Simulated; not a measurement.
# BAs (F-43m): from the cell to its phonons, part 2 of 2

Aim: the vibrations of BAs (F-43m), their spectra, and whether the structure is stable.

DFT PBE, scalar-relativistic, plane waves, PAW.

So far. Step 3 (Tight relaxation): The forces vanish by symmetry and the pressure is 0.000 GPa, within the tolerances set. The cell now holds 13.90 Å³/atom. Step 4 (Modes at Γ): Before it was imposed, the acoustic sum rule was missed by 8.2e-5 eV/Å². Small misses are needed for a sound result but don't prove that mesh and cutoff are converged. The lowest optical mode is real, 677 cm⁻¹. The relaxed cell has a = 4.809 Å (conventional setting).

## 5. The dispersion

Stability and thermal properties need the whole zone. Linear response on a 4×4×4 q mesh gives force constants as far as a supercell of that size would.

Input file input.yaml:

```yaml
crystal:
  lattice:
    - [0.0, 2.4046502024, 2.4046502024]
    - [2.4046502024, 0.0, 2.4046502024]
    - [2.4046502024, 2.4046502024, 0.0]
  atoms:
    - { symbol: B, position: [0.0, 0.0, 0.0] }
    - { symbol: As, position: [0.25, 0.25, 0.25] }
kpoints:
  mp_grid: { grid: [12, 12, 12] }
hamiltonian:
  xc: pbe
scf:
  occupations: { method: fixed }
output:
  eigenvalues: true
phonons:
  method: dfpt
  qmesh: [4, 4, 4]
  temperatures: { t_max: 1000, t_step: 50 }
  qpath:
    path:
      - [[0.0, 0.0, 0.0], [-0.5, -0.5, 0.0], [-0.375, -0.375, 0.25]]
      - [[-0.375, 0.0, 0.375], [0.0, 0.0, 0.0], [0.0, 0.0, 0.5], [-0.5, -0.25, 0.25], [-0.5, -0.5, 0.0]]
    npoints: 10
```

Launch:

```console
$ dft run input.yaml --threads 4 --pin off --max-ram 7168MiB --backend cpu --events-out ev --progress --plain --runs-dir out
```

Numbers of over 12 decimals in the logs are rounded to 6 here.

The log of the run:

```text
Warning: phonons: the dynamical matrix that this run interpolates holds no multipole term above the dipole-dipole one, and a site of this crystal is no centre of inversion, so its interpolated transverse optical and acoustic branches and sound speeds can stay off near Gamma, and the density of states and the thermodynamics with them. What a run solves at a wave vector of phonons.qpoints, Gamma apart, where the deck admits one, is free of this, and under fd what a larger phonons.supercell samples
[...]
Crystal: 2 atoms, lattice volume = 27.809 Å³
Basis set: ecut = 420 eV, 537 PW (Γ), exchange–correlation on 48×48×48 points (8 copies of the dense FFT grid, shifted against one another)
Bands: 13, of which v1, the nominal top of the filled ones, is band 9 counted from 1 (8 counted from 0)
Symmetry: 24 space group operations
k-points: 72 of 1728 (time reversal used)
[...]
SCF iter   1: F=—  HF=-5012.105311 eV  |F-HF|=—  |Δ(HF+E_count)|=         —  Δρ=7.29e-4  dr2=7.28e-5  ethr=1.77e-3  ⟨swp⟩=4.4  Hψ=4694  notcnv=0  defer=92
[...]
SCF iter   7: F=-5012.105337 eV  HF=-5012.105337 eV  |F-HF|=4.55e-12  |Δ(HF+E_count)|=   5.58e-9  Δρ=1.70e-7  dr2=3.95e-12  ethr=1.00e-12  ⟨swp⟩=5.5  Hψ=5774  notcnv=0
SCF 1 converged in 7 iterations: F = -5012.105337 eV  dr2 = 3.95e-12
[...]
k-points: 280 of 1728 (irreducible under 4 space group operations, time reversal used)
[...]
SCF iter   3: F=-5012.105337 eV  HF=-5012.105337 eV  |F-HF|=0.00e0  |Δ(HF+E_count)|=    0.00e0  Δρ=5.24e-8  dr2=3.18e-13  ethr=1.00e-12  ⟨swp⟩=1.0  Hψ=8400  notcnv=0
SCF 2 converged in 3 iterations: F = -5012.105337 eV  dr2 = 3.18e-13
NSCF: frozen V_eff on 1 k-points
[...]
DFPT response loops at q = (0, 0, -0.5) (fractional): preconditioner auto → Resta (q_TF=auto, 2.537 Å⁻¹)  ε∞=7.0 (no band partly filled); β = 1.00, the filter's whole step (`scf.mixing.beta` (0.50) is not read by the response loops at its default; to damp them type it under 1.00, their step now; it binds the ground state too); Broyden in place of MSR1
[...]
SCF converged after 7 iterations
Free energy (F): -5012.105337 eV
[...]
Internal energy: -5012.105337 eV  (E = F + TS)
E sigma→0 (E₀):  -5012.105337 eV
Fermi energy:    10.805591 eV
[...]
--- Band table (eV; the first three rows and the last of 72) ---
  k-point 0: bands = [... 5 lower, -4.4149, 10.8056, 10.8056, 10.8056, 14.0616, 14.0616, 14.0616, 15.2239]
  k-point 1: bands = [... 5 lower, -4.3029, 9.7749, 10.5925, 10.5925, 14.1731, 14.3431, 14.3431, 15.8911]
  k-point 2: bands = [... 5 lower, -3.9705, 7.8817, 10.1398, 10.1398, 14.0127, 14.9322, 14.9322, 17.2754]
  k-point 71: bands = [... 5 lower, -0.1884, 2.8452, 5.4473, 5.7371, 16.0665, 16.6367, 17.5777, 17.7271]
--- Phonons (Γ-DFPT): 2 representative perturbations + reference (Σ response iterations 6) ---
  ASR residual: 8.023e-5 → 0.000e0 eV/Å²; symmetrization residual: 8.504e-7 eV/Å²
  ASR residual per site (eV/Å²): 8.02e-5 7.28e-5
  Γ frequencies (cm⁻¹): 0.00 0.00 0.00 677.30 677.30 677.30
  Unit cell's response to a homogeneous field, on a k mesh of 12×12×12: 1 representative field direction (Σ response iterations 7)
  ε∞ (high-frequency dielectric tensor):
        9.830816     0.000000     0.000000
       -0.000000     9.830816     0.000000
        0.000000     0.000000     9.830816
  ε⁰ (static dielectric tensor): not given — the deck does not say what the cell's rigid motions are, and on a molecule in a box or a wire the rigid rotations would enter the sum over the modes at Γ. For a crystal or a slab, whose only rigid motions are the translations, set phonons.rigid_motions: translations.
  Born effective charges Z* (e; rows j = field, columns β = displacement):
    site 0:
        -0.44246   -0.00000    0.00000
         0.00000   -0.44246    0.00000
        -0.00000   -0.00000   -0.44246
    site 1:
         0.44246    0.00000   -0.00000
        -0.00000    0.44246   -0.00000
         0.00000    0.00000    0.44246
  Z* charge neutrality: 6.941e-7 e pre-enforcement
  k-mesh period / interband length: 40.8 Å / 2.77 Å = 14.76 at k = (0.0000, 0.0000, 0.0000), direct gap 3.256 eV — 14 or more, which is no proof of convergence
  optical modes at Γ without the LO–TO term, one row a degenerate level:
      ω (cm⁻¹)  modes    IR ((D/Å)²/amu)
        677.30      3             1.4343
  optical modes at Γ + LO–TO along q̂ = [1.0000, 0.0000, 0.0000]:
      ω (cm⁻¹)  modes    IR ((D/Å)²/amu)
        677.30      2             0.9562
        680.05      1             0.4781
  optical modes at Γ + LO–TO along q̂ = [0.0000, 1.0000, 0.0000]:
      ω (cm⁻¹)  modes    IR ((D/Å)²/amu)
        677.30      2             0.9562
        680.05      1             0.4781
  optical modes at Γ + LO–TO along q̂ = [0.0000, 0.0000, 1.0000]:
      ω (cm⁻¹)  modes    IR ((D/Å)²/amu)
        677.30      2             0.9562
        680.05      1             0.4781
--- Phonons (arbitrary-q DFPT): 8 irreducible q on the 4×4×4 mesh ---
  q = [0.0000, 0.0000, 0.0000] (star 1, of the zone-centre solve; hermiticity 1.07e-7, symmetrization 7.50e-12): -0.00 -0.00 -0.00 677.30 677.30 677.30
  q = [0.0000, 0.0000, 0.2500] (star 8, 2 solved perturbations on 936 of 1728 k-point pairs; hermiticity 5.65e-8, symmetrization 1.97e-12): 110.77 110.77 215.41 658.36 658.36 681.86
[...]
q = [0.0000, 0.2500, 0.2500] (star 6, 4 solved perturbations in 1608 linear systems a pass and spin channel, the states on 510 of 1728 k-point pairs; hermiticity 5.77e-8, symmetrization 1.74e-13): 148.43 148.43 223.79 634.89 634.89 695.40
[...]
sum rule: each row above includes the acoustic sum rule's correction from the zone centre's row sums; it moved no ω² by more than (1.42 cm⁻¹)²
  mesh force constants: q→R imaginary residual 1.31e-18; ASR residual 8.023e-5 → 0.000e0 eV/Å²; symmetrization residual 4.885e-15 eV/Å²
  interpolated dispersion: 63 rows × 6 modes
  density of states and harmonic sums: on the 24×24×24 q-mesh, interpolated from the force constants of a 4×4×4 supercell (with the dipole–dipole term)
  largest difference from the sums on the solved wave vectors: F 9.49e-3 eV, S 1.35e-5 and C_V 4.02e-6 eV/K
  zero-point energy: 0.158500 eV/cell   skipped modes (ω ≤ 0): 3   left out of the sums: 3.62e-5 of the cell's modes: C_V's classical limit lies that fraction below 3 k_B per atom; for a crystal, a wire or a layer, F and S can be off by more, and a phonons.interpolated_qmesh denser along its periods is the remedy for the sampling
```

Elapsed: 2.2 min, on 4 threads of AMD EPYC 7R43, shared host; peak memory 1.8 GiB.

This step gave:

| Item | Value |
| --- | --- |
| sum-rule residual before enforcement | 8.02e-5 eV/Å² |
| lowest frequency on the path | 0 cm⁻¹ |
| highest frequency on the path or at a solved wavevector | 712.6 cm⁻¹ |
| mean frequency | 426.1 cm⁻¹ |
| Debye temperature (second moment) | 896 K |
| logarithmic mean frequency | 356.1 cm⁻¹ |
| lowest mode on the q mesh (acoustic modes at Γ apart) | 110.8 cm⁻¹ |
| zero-point energy per atom | 79.25 meV |
| heat capacity at 300 K | 17.37 J/(mol atoms K) |
| vibrational entropy at 300 K | 16.17 J/(mol atoms K) |
| edges of the widest gap between branches, on path and mesh | 312.1, 599.7 cm⁻¹ |

Frequencies (cm⁻¹) solved at each irreducible wavevector; negative means imaginary. Frequencies by wavevector, by row:

```tsv
q in reciprocal lattice units	star	mode 1	mode 2	mode 3	mode 4	mode 5	mode 6
0 0 0	1	0	0	0	677.3	677.3	677.3
0 0 0.25	8	110.8	110.8	215.4	658.4	658.4	681.9
0 0 -0.5	4	138.7	138.7	302.9	650.2	650.2	683.9
0 0.25 0.25	6	148.4	148.4	223.8	634.9	634.9	695.4
0 0.25 -0.5	24	174.6	220.1	275.9	614.7	623.5	688.8
0 0.25 -0.25	12	160.9	215.6	251.3	623.7	634	679.2
0 -0.5 -0.5	3	191.3	191.3	312.1	610.2	610.2	712.6
0.25 -0.5 -0.25	6	220.2	252.4	258.6	603	609.8	682.9
```

Interpolated from a 4×4×4 q mesh, with the LO-TO term (at Γ the limit along the path; where Γ stands inside the path, tables give the limit on arrival). Phonon branches along the path, in cm⁻¹:

```tsv
point	branch 1	branch 2	branch 3	branch 4	branch 5	branch 6
Γ	0	0	0	677	677	680
halfway	148	148	224	635	635	695
X	191	191	312	610	610	713
halfway	192	209	304	607	612	706
U	190	240	281	600	616	694
jump to K	190	240	281	600	616	694
halfway	132	174	222	647	648	676
Γ	0	0	0	677	677	680
halfway	111	111	215	658	658	682
L	139	139	303	650	650	684
halfway	176	210	282	616	631	682
W	220	252	259	603	610	683
halfway	206	212	296	606	610	699
X	191	191	312	610	610	713
```

The phonon branches as a text plot (rows in cm⁻¹):

```
    698 |  ******************                  ****        ******
    668 |****                ******************    ********
    638 |    ****           *****             **********
    609 |        **************                       ***********
    579 |
    549 |
    520 |
    490 |
    460 |
    431 |
    401 |
    371 |
    341 |
    312 |         ******                        ****          ***
    282 |        *      ***                   **    *****   **
    252 |       *         ******             *          ****
    223 |      *       ***   ** *           *         ** *****
    193 |    **  ***********   * *         *         * **     ***
    163 |       *           ***** **               ****
    134 |   ****                **        *  *******
    104 |  **                    ****    * **
     74 |  *                      ***     *
     45 | *                          *  **
     15 |*                            ***
         Γ           X  U|K            Γ         L        W     X
```

The phonon density of states has structure finer than the step of the table below, so its rows give means over 25 cm⁻¹, whole bins alone (the curve runs from 5 to 715 cm⁻¹). Peaks (cm⁻¹: height): 195.0: 0.0249, 275.0: 0.0235, 615.0: 0.0439, 685.0: 0.0694.

Tetrahedra on a 24×24×24 mesh, mean over bins of 10 cm-1. Interpolated from a 4×4×4 q mesh. The phonon density of states by wavenumber; means over each step:

wavenumber (cm⁻¹), phonon density of states (1/cm⁻¹/cell) and a bar:
```
       25     0.0001 
       50     0.0006 
       75     0.0015 #
      100     0.0031 ###
      125     0.0073 ######
      150     0.0155 #############
      175     0.0205 #################
      200     0.0209 #################
      225     0.0136 ###########
      250     0.0118 ##########
      275     0.0187 ###############
      300     0.0061 #####
      325     0.0002 
      350     0.0000 
      375     0.0000 
      400     0.0000 
      425     0.0000 
      450     0.0000 
      475     0.0000 
      500     0.0000 
      525     0.0000 
      550     0.0000 
      575     0.0000 
      600     0.0170 ##############
      625     0.0367 ##############################
      650     0.0228 ###################
      675     0.0249 ####################
      700     0.0181 ###############
```

The partial phonon density of states has structure finer than the step of the table below, so its rows give means over 25 cm⁻¹, whole bins alone (the curve runs from -10 to 744 cm⁻¹). Peaks (cm⁻¹: height): As 189.1: 0.0236, 274.4: 0.0212; B 615.7: 0.0382, 682.1: 0.0499.

Phonopy on the run's constants, 21x21x21 mesh, Gaussian sigma 5.4 cm-1. Interpolated from a 4×4×4 q mesh. Table of partial phonon density of states by wavenumber; means over each step; values in 1/cm⁻¹/cell:

```tsv
wavenumber (cm⁻¹)	As	B
25	1.3e-4	1.8e-5
50	5.3e-4	7.4e-5
75	0.00131	1.8e-4
100	0.00275	3.5e-4
125	0.00652	7.5e-4
150	0.0141	0.00146
175	0.0189	0.00164
200	0.0195	0.00136
225	0.0128	6.9e-4
250	0.0116	4.3e-4
275	0.0182	3.3e-4
300	0.00617	5.0e-5
325	1.4e-4	0
350	0	0
375	0	0
400	0	0
425	0	0
450	0	0
475	0	0
500	0	0
525	0	0
550	0	0
575	1.2e-7	3.7e-5
600	6.5e-4	0.0167
625	0.00242	0.0339
650	0.00214	0.0208
675	0.00156	0.0260
700	5.5e-4	0.0149
725	3.1e-6	3.7e-4
```

Second derivatives of the energy by pair, one row for each kind of neighbour of each atom listed. Each entry sums the pair over the periodic images of the supercell that the q mesh stands for, and in a polar crystal it holds the long-range dipole part too. Force constants by pair, by row:

```tsv
atom	neighbour	distance (Å)	third of the trace (eV/Å²)	along the pair's line (eV/Å²)
B1	itself	0	15.79	–
B1	As	2.082	-3.918	-7.807
B1	B	3.401	0.0264	-0.4592
B1	As	3.988	0.0477	0.0831
B1	B	4.809	-0.0275	-0.0162
B1	As	5.241	-0.1026	-0.02
B1	B	5.89	-0.008	-0.0124
B1	As	6.247	0.0127	0.0061
B1	As	6.247	0.0153	0.0151
As2	itself	0	18.8	–
As2	B	2.082	-3.918	-7.807
As2	As	3.401	-0.2031	-1.258
As2	B	3.988	0.0477	0.0831
As2	As	4.809	-0.0245	-0.0418
As2	B	5.241	-0.1026	-0.02
As2	As	5.89	-0.0206	-0.0215
As2	B	6.247	0.0127	0.0061
As2	B	6.247	0.0153	0.0151
```

Harmonic thermodynamic functions per atom, from the density of states. Interpolated from a 4×4×4 q mesh. Thermodynamic functions, by row:

```tsv
T (K)	F_vib (meV/atom)	S (J/mol-atom/K)	C_V (J/mol-atom/K)
0	79.25	0	0
50	79.18	0.567	1.803
100	78.23	3.339	6.57
200	71.31	10	13
300	57.68	16.17	17.37
400	38.07	21.55	19.97
500	13.26	26.19	21.5
600	-16.01	30.2	22.44
700	-49.17	33.71	23.05
800	-85.74	36.82	23.47
900	-125.4	39.6	23.77
1000	-167.7	42.12	23.98
```

Harmonic mean-square displacement, third of the trace. Interpolated from a 4×4×4 q mesh. Mean square displacements, by row:

```tsv
T (K)	B1 U_eq (Å²)	As2 U_eq (Å²)
0	0.00286	0.00115
100	0.00309	0.00144
300	0.0044	0.00311
600	0.00722	0.00597
```

Symmetry leaves 8 wavevectors to solve. The lowest mode among them, the acoustic zeros apart, lies at q = (0, 0, 0.25) and is real, 111 cm⁻¹.

## 6. Outcome

```
space group after relaxation (within 0.01 Å)            : F-43m
volume per atom                                         : 13.9 Å³
gap on the k-mesh                                       : 1.21 eV
highest optical mode at the zone centre (no LO-TO term) : 677 cm⁻¹
lowest optical zone-centre mode                         : 677 cm⁻¹
lowest mode on the q mesh (acoustic modes at Γ apart)   : 111 cm⁻¹
highest frequency on the path or at a solved wavevector : 713 cm⁻¹
zero-point energy per atom                              : 79.2 meV
heat capacity at 300 K                                  : 17.4 J/(mol atoms K)
vibrational entropy at 300 K                            : 16.2 J/(mol atoms K)
Debye temperature (second moment)                       : 896 K
imaginary modes on the 4×4×4 q mesh                     : none
```

What this shows: The structure is a minimum as far as tested: no mode is imaginary at the 8 irreducible wavevectors of the 4×4×4 mesh, and the softest away from the acoustic zeros lies at 111 cm⁻¹. Without the field, the optical modes at Γ form one degenerate level at 677 cm⁻¹. The highest mode in this list at Γ, 677.3 cm⁻¹, is mostly motion of B (87 % of the kinetic energy). On the path and the mesh, the widest gap between branches runs from 312 to 600 cm⁻¹. The program warns that the interpolation holds no quadrupole term, so branches close to Γ can be off in this crystal. These are harmonic frequencies at zero temperature: anharmonic shifts, linewidths and thermal expansion are left out.

Comparison with the measured values:

| quantity | measured | PBE, PAW |
| --- | --- | --- |
| lattice constant a (Å) | 4.7741 | 4.809 (+0.7 %) |
| band gap (least gap) (eV) | 1.82 | 1.21 (-0.61 eV) |

Measured values from arxiv:1906.04101 (2019) and arxiv:1911.11281 (2019).

**Verdict.** The lattice constant a is off by +0.7 %: fair agreement. The band gap is off by -0.61 eV: a clear miss. Local and semilocal functionals usually give gaps below the measured ones. An optical gap can lie under the band gap by the exciton's binding. Zero-point and thermal motion shift the measured gap. The grades are ours: good and fair within 0.7 and 1.5 % for the lattice constant a. For lattice constants the calculation has a static lattice, without zero-point motion or thermal expansion (measured at up to 100 K). As a rule both would widen the computed cell, so the excess over experiment is if anything larger than shown.

[Logs are printed without paths, hosts, clocks, repeated set-up lines and the standing remarks that a program may print on its own settings, such as how far it seeks lower states.]

[Hosts, paths, dates, database ids (printed as entryN), source tags and the programs' standing remarks are cut or masked in the printed files.]
